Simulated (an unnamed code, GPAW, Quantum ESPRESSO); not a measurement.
# Bands by layer and vacuum level of monolayer SnSeS, part 9 of 9

Aim: the bands that angle-resolved photoemission would see on monolayer SnSeS, and the vacuum level. Spin–orbit coupling is left out of the bands unless a step names it.

unnamed code, Quantum ESPRESSO 7.5 and GPAW 26.7.0; DFT, LDA, plane-wave PAW, default files, scalar-relativistic (the session's first sound run).

So far. Step 4 (Layer-resolved bands, DOS and potential): The largest force component on a free atom is 0.098 eV/Å. The relaxation held a dispersion term that this run leaves out, so the two needn't agree; the term doesn't enter the levels.

**11. The programs side by side**

Each program ran the same cell and functional with its own potentials and basis. Levels are from each run's zero of energy. The LCAO run uses a double-zeta polarised basis, which isn't converged: its levels can miss those of plane waves by tenths of an eV or more, filled ones included.

```csv
quantity,unnamed code,QE,GPAW,GPAW LCAO
"ionisation potential, upper face (eV)",6.36,6.36,6.36,6.26
level at K (eV),-3.78,-3.79,-3.79,-3.82
level at K (eV),-1.24,-1.24,-1.24,-1.20
level at K (eV),-1.07,-1.07,-1.06,-1.05
level at K (eV),1.95,1.94,1.96,2.01
level at Γ (eV),-1.49,-1.49,-1.49,-1.38
level at Γ (eV),-0.99,-0.99,-1.00,-0.96
level at Γ (eV),0.00,0.00,0.00,0.00
level at Γ (eV),1.81,1.81,1.82,1.93
level at M (eV),-2.66,-2.67,-2.66,-2.68
level at M (eV),-1.00,-1.01,-1.00,-0.98
level at M (eV),-0.52,-0.52,-0.52,-0.54
level at M (eV),0.81,0.80,0.82,0.87
```

**12. Other settings**

This step: DFT, LDA, plane-wave PAW, default files, scalar-relativistic; changed: basis.xc_grid = 1, kpoints.mp_grid.grid = [4, 4, 1] (unnamed code).

Other settings are tried.

File input.yaml:

```yaml
crystal:
  lattice:
    - [3.6599087356, 0.0, 0.0]
    - [-1.8299543678, 3.1695739406, 0.0]
    - [0.0, 0.0, 18.0352207951]
  atoms:
    - { symbol: S, position: [0.6666666667, 0.3333333333, 0.5845942435] }
    - { symbol: Sn, position: [0.3333333333, 0.6666666667, 0.5041309847] }
    - { symbol: Se, position: [0.0, 0.0, 0.4153216528] }
kpoints:
  mp_grid: { grid: [4, 4, 1] }
scf:
  occupations: { method: fermi_dirac, width: 0.02 }
  n_extra_bands: 8
hamiltonian:
  xc: lda
  pseudopotentials: { kind: paw }
output:
  forces: true
  write_potential: true
  volumetric_format: []
  dos:
    projected: true
    de: 0.05
    e_range: [-30, 12]
    method: { smearing: { sigma: 0.12, scheme: gaussian } }
efield:
  axis: 3
  dipole_correction: true
basis:
  xc_grid: 1
```

Launch:

```console
$ dft run input.yaml --threads 4 --pin off --max-ram 12288MiB --backend cpu --events-out ev --progress --plain --runs-dir out
```

Numbers of over 12 decimals in the logs are rounded to 6 here.

The program printed:

```text
[...]
Crystal: 3 atoms, lattice volume = 209.215 Å³
Basis set: ecut = 420 eV, 4069 PW (Γ)
Bands: 26, of which v1, the nominal top of the filled ones, is band 18 counted from 1 (17 counted from 0)
Symmetry: 6 space group operations
[...]
k-points: 4 of 16 (time reversal used)
[...]
SCF iter   1: F=—  HF=-12133.119519 eV  |F-HF|=—  |Δ(HF+E_count)|=         —  Δρ=4.48e-3  dr2=9.42e-2  ethr=1.77e-3  p=-0.037 e·Å  D=-3.16e-2 V/Å  ΔV_dip=0.57 eV  dr2_dipole=1.95e-2  V_vac-E_F(+/−)=6.03/5.46 eV  ⟨swp⟩=8.2  Hψ=611  notcnv=0
[...]
SCF iter   8: F=-12133.102534 eV  HF=-12133.102534 eV  |F-HF|=7.57e-9  |Δ(HF+E_count)|=   1.18e-7  Δρ=4.00e-6  dr2=3.46e-8  ethr=2.78e-10  p=-0.019 e·Å  D=-1.68e-2 V/Å  ΔV_dip=0.30 eV  dr2_dipole=7.51e-10  V_vac-E_F(+/−)=5.92/5.61 eV  ⟨swp⟩=17.5  Hψ=864  notcnv=0
SCF 1 converged in 8 iterations: F = -12133.102534 eV  dr2 = 3.46e-8
[...]
SCF converged after 8 iterations
Free energy (F): -12133.102534 eV
[...]
Internal energy: -12133.102534 eV  (E = F + TS)
E sigma→0 (E₀):  -12133.102534 eV
Fermi energy:    -1.097315 eV
Dipole field:    D = -0.016842 V/Å  (p = -0.019473 e·Å, saw-weighted, corrected)
Work function:   Φ+ = 5.9183 eV   Φ− = 5.6145 eV
[...]
--- Forces (eV/Å), atoms counted from 1 ---
  atom   1  S      0.00000000     0.00000000     0.05483479
  atom   2  Sn     0.00000000    -0.00000000    -0.01704434
  atom   3  Se     0.00000000    -0.00000000    -0.03723977
  max |Σ_I F_I| component: 5.51e-4 eV/Å
--- Band table (eV) ---
  k-point 0: bands = [... 14 lower, -2.4936, -2.4936, -1.4872, -1.4872, 0.3027, 1.7389, 3.2981, 3.2981, ... 4 higher]
  k-point 1: bands = [... 14 lower, -3.7333, -3.4872, -2.6583, -1.7269, 0.4781, 2.7011, 4.0435, 4.3044, ... 4 higher]
  k-point 2: bands = [... 14 lower, -4.1758, -4.1673, -2.5051, -2.0103, -0.6993, 2.5510, 3.8450, 4.0456, ... 4 higher]
  k-point 3: bands = [... 14 lower, -5.3133, -4.3492, -3.0615, -2.2718, 0.5803, 3.3373, 4.1649, 4.8837, ... 4 higher]
```

Elapsed: 0.84 s, on 4 threads of AMD EPYC 7R43, shared host; peak memory 0.55 GiB; 2.3 s of CPU time.

Residual by cycle:

cycle, log10 residual and a bar from the least value:
```
        1       -1.0 ############################
        2       -0.5 ##############################
        3       -1.8 ########################
        4       -3.3 ##################
        5       -4.3 ##############
        6       -5.2 ##########
        7       -6.0 ######
        8       -7.5
```

The run finished with changed settings (basis.xc_grid = 1 and kpoints.mp_grid.grid = [4, 4, 1]); it serves as a test.

Side by side:

```csv
quantity,this run,sound run,difference
free energy (eV),-12133.10,-12133.23,0.123
energy at zero smearing (eV),-12133.10,-12133.23,0.123
Fermi energy (eV),-1.0973,-1.1218,0.0245
gap on the k-mesh (eV),0.78783,0.81088,-0.0231
share of occupied states in no projected shell (of the occupied states in the window),0.0052,0.0054,-2.0e-4
"ionisation potential, upper face (eV)",6.3077,6.3555,-0.0478
upper vacuum level less the lowest empty level (Kohn–Sham affinity) (eV),5.5199,5.5446,-0.0247
"ionisation potential, lower face (eV)",6.0046,6.0554,-0.0508
```

One result that differs is the ionisation potential, lower face, 6.00 eV against 6.06 eV.

**13. Outcome**

```
ionisation potential          : 6.36 eV (upper face; lower face 6.06 eV)
electron affinity (Kohn–Sham) : 5.54 eV (slab's lowest empty level against the upper vacuum)
```

**Reading.** The valence top of monolayer SnSeS lies 6.36 eV (upper face; lower face 6.06 eV) below the vacuum and the lowest empty level 5.54 eV below the vacuum of the upper face. The gap on the path is indirect, from Γ to M. At 21.2 eV the valence spectrum has its highest listed peaks within 10.2 eV at 1.0 eV (Se 4p) and 2.7 eV (mixed, Se 4p leading). At 1486.7 eV the valence spectrum has its highest listed peaks within 13 eV at 1.0 eV (Se 4p), 2.7 eV (mixed, Se 4p leading), 4.4 eV (mixed, Se 4p leading), 7.2 eV (mixed, Sn 5s leading) and 11.9 eV (mixed, S 3s leading), and the deeper Sn 4d line at 21.2 eV is higher still (without the spin–orbit splitting that a measurement shows). The shell named is the one with most of the intensity, cross sections included, not always the one with most states there. In the main run, from 1486.7 eV towards hard X-rays the Se 4s share grows by 9 points, as its cross section falls more slowly with photon energy than those of the shells it gains on. The plane-wave programs agree on the ionisation potential, upper face to 0.01 eV. Over the 12 levels in this table, those of QE differ from the unnamed code's by 0.005 eV on average and 0.010 eV at most, matching each to the nearest level within 0.3 eV. Over the 12 levels in this table, those of GPAW differ from the unnamed code's by 0.003 eV on average and 0.008 eV at most, matching each to the nearest level within 0.3 eV. Over the 12 levels in this table, those of GPAW LCAO differ from the unnamed code's by 0.044 eV on average and 0.115 eV at most, matching each to the nearest level within 0.3 eV. The structure comes from a computed Materials Project entry, not from a measurement. Semilocal functionals put filled localised shells such as Sn 4d too near the top of the filled states. Spin–orbit coupling is left out, which matters for the heavy atoms here. The affinity uses the Kohn–Sham gap, which is too small, so the true affinity is lower and the true ionisation potential usually higher.

[Logs are printed without paths, hosts, clocks, repeated set-up lines and the standing remarks that a program may print on its own settings, such as how far it seeks lower states.]

[Hosts, paths, dates, database ids (printed as entryN), source tags and the programs' standing remarks are cut or masked in the printed files.]

[Maps of the electrostatic potential energy from the unnamed code leave out the sawtooth potential of an applied field or a dipole correction, so their vacuum need not be flat; work functions include it.]
